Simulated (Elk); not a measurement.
# Mn3ZnC: magneto-optical Kerr spectrum

Wanted: σ_xx, σ_xy and the Kerr angle of Mn3ZnC with spin–orbit coupling.

Program: Elk 11.2.3 (patched build). Level of theory: LDA (Perdew-Wang); all-electron APW+lo, Dirac cores, scalar-relativistic bands with second-variational spin-orbit coupling. Results are calculated unless marked as measured.

Most raw output is cut from this account.

**1. Starting point**

Symmetry: Pm-3m, No. 221, cubic system. Conventional cell: a = 3.876 Å, b = 3.876 Å, c = 3.876 Å, α = 90.00°, β = 90.00°, γ = 90.00°. Mn has 2 C at 1.94 Å and 4 Zn at 2.74 Å and 8 Mn at 2.74 Å nearest. Nearest to Zn lie 12 Mn at 2.74 Å. Nearest to C lie 6 Mn at 1.94 Å. Farther neighbours are not listed.

The cell comes from a database of computed structures and need not be the stable phase.

**2. Self-consistent run**

In a ferromagnet the Kerr effect comes from exchange splitting and spin–orbit coupling together. The parallel order is imposed here; no other order was tried.

In this input [001] lies along z, the axis of the moments and of the light.

The last three numbers of an atom's line are a seed field in its sphere. It points against the wanted moment and shrinks by the factor reducebf each loop.

The input, elk.in:

```
tasks
  0
  15
  33
  73

xctype
  3

rgkmax
  7.0

nempty
  14

swidth
  0.003

reducebf
  0.5

epsengy
  1e-05

maxscl
  100

lmaxi
  3

spinpol
  .true.

spinorb
  .true.

cmagz
  .true.

sppath
  './'

avec
  7.32370351585 0.00000000000 0.00000000000
  0.00000000000 7.32370351585 0.00000000000
  0.00000000000 0.00000000000 7.32370351585

atoms
  3
  'Mn.in'
  3
  0.0000000000 0.5000000000 0.5000000000   0.000000 0.000000 -0.105000
  0.5000000000 0.5000000000 0.0000000000   0.000000 0.000000 -0.105000
  0.5000000000 0.0000000000 0.5000000000   0.000000 0.000000 -0.105000
  'Zn.in'
  1
  0.0000000000 0.0000000000 0.0000000000   0.000000 0.000000 0.000000
  'C.in'
  1
  0.5000000000 0.5000000000 0.5000000000   0.000000 0.000000 0.000000

ngridk
  6 6 6

plot3d
  0 0 0
  1 0 0
  0 1 0
  0 0 1
  20 20 20
```

Run with:

```sh
OMP_NUM_THREADS=4 elk
```

The job ended after 6.5 min (4 threads of Arm Neoverse V1, shared host; peak memory 0.38 GiB).

Spin moment in the muffin-tin sphere by atom:

```csv
atom,spin moment in the muffin-tin sphere (μB)
Mn1,2.03
Mn2,2.03
Mn3,2.03
Zn4,-0.05
C5,-0.12
```

Numbers from this step:

```
density of states at the Fermi level : 5.092 states/eV/cell
moment between the spheres           : 0.2954 μB
magnetization                        : 6.211 μB
final state                          : ferromagnetic
```

After 30 cycles the largest moment stands at 2.03 μB.

Orbital moment <L> in the sphere by atom:

```csv
atom,x (μB),y (μB),z (μB),size
Mn1,0.0000,0.0000,0.0367,0.0367
Mn2,0.0000,0.0000,0.0134,0.0134
Mn3,0.0000,0.0000,0.0367,0.0367
Zn4,0.0000,0.0000,0.0000,0.0000
C5,0.0000,0.0000,0.0002,0.0002
```

**3. States and momentum matrix elements on a finer mesh**

Optical spectra need more k points than the density, so the states are solved once on a finer mesh in the saved potential.

The input, elk.in:

```
tasks
  1
  120

xctype
  3

rgkmax
  7.0

nempty
  14

swidth
  0.003

reducebf
  0.5

epsengy
  1e-05

maxscl
  1

lmaxi
  3

spinpol
  .true.

spinorb
  .true.

cmagz
  .true.

sppath
  './'

avec
  7.32370351585 0.00000000000 0.00000000000
  0.00000000000 7.32370351585 0.00000000000
  0.00000000000 0.00000000000 7.32370351585

atoms
  3
  'Mn.in'
  3
  0.0000000000 0.5000000000 0.5000000000   0.000000 0.000000 -0.000105
  0.5000000000 0.5000000000 0.0000000000   0.000000 0.000000 -0.000105
  0.5000000000 0.0000000000 0.5000000000   0.000000 0.000000 -0.000105
  'Zn.in'
  1
  0.0000000000 0.0000000000 0.0000000000   0.000000 0.000000 0.000000
  'C.in'
  1
  0.5000000000 0.5000000000 0.5000000000   0.000000 0.000000 0.000000

ngridk
  10 10 10
```

Run with:

```sh
OMP_NUM_THREADS=4 elk
```

Wall time 2.6 min (4 threads); peak memory 1 GiB.

This step gave:

```yaml
magnetization: 6.209 μB
largest_moment: 2.029 μB
```

**4. Optics with a broadening of 0.20 eV**

The broadening stands for the lifetime of the excited states; it lowers and widens the peaks.

Changes to elk.in since step 3:

```diff
@@ -1,4 +1,4 @@
 tasks
-  1
-  120
+  121
+  122
 
@@ -14,3 +14,3 @@
 swidth
-  0.003
+  0.0075
 
@@ -23,3 +23,3 @@
 maxscl
-  1
+  100
 
@@ -36,2 +36,5 @@
   .true.
+
+intraband
+  .false.
 
@@ -61 +64,10 @@
   10 10 10
+
+wplot
+  240 100 0
+  0.00000 0.30000
+
+optcomp
+  1 1
+  1 2
+  3 3
```

Run with:

```sh
OMP_NUM_THREADS=4 elk
```

Run time: 1.8 min. Hardware: 4 threads; peak memory 0.05 GiB.

Intraband term left out, so in a metal the low energies lack the Drude part. The polar Kerr angle by photon energy; values in degrees:

```csv
photon energy (eV),rotation,ellipticity
0.0,0,0
0.5,0.327,0.116
1.0,0.267,0.0546
1.5,0.302,0.0964
2.0,0.283,0.180
2.5,0.240,0.156
3.0,0.261,0.224
3.5,0.0408,0.309
4.0,0.0761,0.0568
4.5,0.122,0.211
5.0,0.0256,0.174
5.5,0.0174,0.0505
6.0,0.103,0.0324
6.5,0.150,0.105
7.0,0.0326,0.203
7.5,0.0116,0.0411
8.0,0.00820,0.0989
```

Intraband term left out, so in a metal the low energies lack the Drude part. Table of optical conductivity by photon energy:

```csv
photon energy (eV),Re sigma xx (S/cm),Im sigma xx (S/cm),Re sigma xy (S/cm),Im sigma xy (S/cm),Re sigma zz (S/cm),Im sigma zz (S/cm)
0.00,2070,0,-167,0,2065,0
0.25,2396,-1052,-166,-25.1,2397,-1057
0.50,3051,-1782,-148,-49.7,3051,-1780
0.75,4073,-2186,-148,-50.5,4074,-2189
1.00,4943,-1852,-143,-66.9,4942,-1850
1.25,5626,-1483,-147,-106,5623,-1480
1.50,5755,-711,-108,-134,5749,-709
1.75,5963,-401,-83.8,-149,5961,-408
2.00,5868,310,-26.1,-159,5871,307
2.25,5442,657,1.92,-107,5443,658
2.50,5161,636,-5.67,-102,5163,634
2.75,4906,859,0.114,-90.8,4904,859
3.00,4437,715,10.7,-88.9,4436,712
3.25,4092,289,22.9,-77.4,4094,287
3.50,4169,-306,32.1,-60.4,4173,-305
3.75,4617,-920,23.7,-28.5,4615,-917
4.00,5564,-774,-11.8,-28.0,5563,-775
4.25,5743,-247,-19.5,-58.5,5743,-248
4.50,5474,-153,11.5,-69.5,5473,-154
4.75,5667,-820,12.0,-54.3,5670,-821
5.00,6925,-1258,22.4,-66.8,6926,-1256
5.25,8681,-20.8,41.0,-33.4,8680,-19.0
5.50,8581,1994,19.3,-20.5,8581,1996
5.75,7817,3244,7.67,-33.7,7815,3244
6.00,6573,3779,10.7,-41.4,6571,3778
6.25,5614,3736,21.9,-40.6,5615,3735
6.50,5101,3273,28.3,-40.1,5101,3271
6.75,5058,3016,39.4,-36.4,5060,3015
7.00,5163,2918,50.1,-12.6,5165,2921
7.25,5158,3312,25.6,5.16,5156,3311
7.50,4907,3710,10.7,-1.74,4906,3707
7.75,4182,3790,17.1,-12.3,4183,3788
8.00,3716,3536,17.8,3.32,3719,3536
```

**5. Optics with a broadening of 0.11 eV**

Changes to elk.in since step 4:

```diff
@@ -14,3 +14,3 @@
 swidth
-  0.0075
+  0.004
```

Run with:

```sh
OMP_NUM_THREADS=4 elk
```

Wall time 1.8 min (4 threads); peak memory 0.05 GiB.

Intraband term left out, so in a metal the low energies lack the Drude part. Polar Kerr angle against photon energy; values in degrees:

```csv
photon energy (eV),rotation,ellipticity
0.00,0,0
0.25,0.490,0.0976
0.50,0.296,0.221
0.75,0.265,0.0859
1.00,0.241,0.0327
1.25,0.291,0.0845
1.50,0.309,0.101
1.75,0.316,0.125
2.00,0.317,0.218
2.25,0.156,0.142
2.50,0.274,0.177
2.75,0.238,0.110
3.00,0.283,0.233
3.25,0.220,0.381
3.50,0.0161,0.378
3.75,-0.120,0.0889
4.00,0.0887,-0.00877
4.25,0.198,0.0736
4.50,0.132,0.289
4.75,0.0429,0.163
5.00,0.0382,0.215
5.25,-0.0540,0.0810
5.50,-0.00756,0.0421
5.75,0.0684,0.0246
6.00,0.105,0.00938
6.25,0.114,0.0564
6.50,0.178,0.121
6.75,0.178,0.178
7.00,0.0161,0.276
7.25,-0.0475,0.0576
7.50,-0.0200,-0.00628
7.75,0.112,0.0442
8.00,-0.0367,0.165
```

**6. The strongest peak**

The largest local extreme of the rotation above 1.5 eV, for majority spin along +z:

```csv
broadening (eV),energy (eV),rotation (°),ellipticity (°),rotation at 1.96 eV (°)
0.20,1.53,0.302,0.100,0.292
0.11,1.94,0.333,0.179,0.329
```

**7. What came out**

| Property | Result |
| --- | --- |
| net spin moment | 6.21 μB a cell |
| strongest peak above 1.5 eV | 0.30° at 1.5 eV |
| rotation at 1.96 eV | 0.29° |

What this shows: Above 1.5 eV the rotation peaks at 1.53 eV, with 0.30° for majority spin along +z at a broadening of 0.20 eV. The run's majority spin points along +z; the magnetisation points the other way, and the angle changes sign with it. The intraband (Drude) term is left out, which matters in a metal: most under about 1.5 eV, and higher wherever the diagonal response is small. Between 0.3 and 1.5 eV the same spectrum reaches a larger 0.41° at 0.31 eV, where it is less sure. These are independent-particle spectra on a 10×10×10 mesh, not shown converged. A linearisation energy was not found in some loops, which can move the energies.

[Logs and program files are shortened in this print: banners, set-up blocks, solver, clock and traceback lines can be left out without a mark of their own.]

[Logs are printed without paths, hosts, clocks, repeated set-up lines and the standing remarks that a program may print on its own settings, such as how far it seeks lower states.]

[Hosts, paths, dates, database ids (printed as entryN), source tags and the programs' standing remarks are cut or masked in the printed files.]

[Where a cell is said to come from a database of computed structures, the database is the Materials Project.]
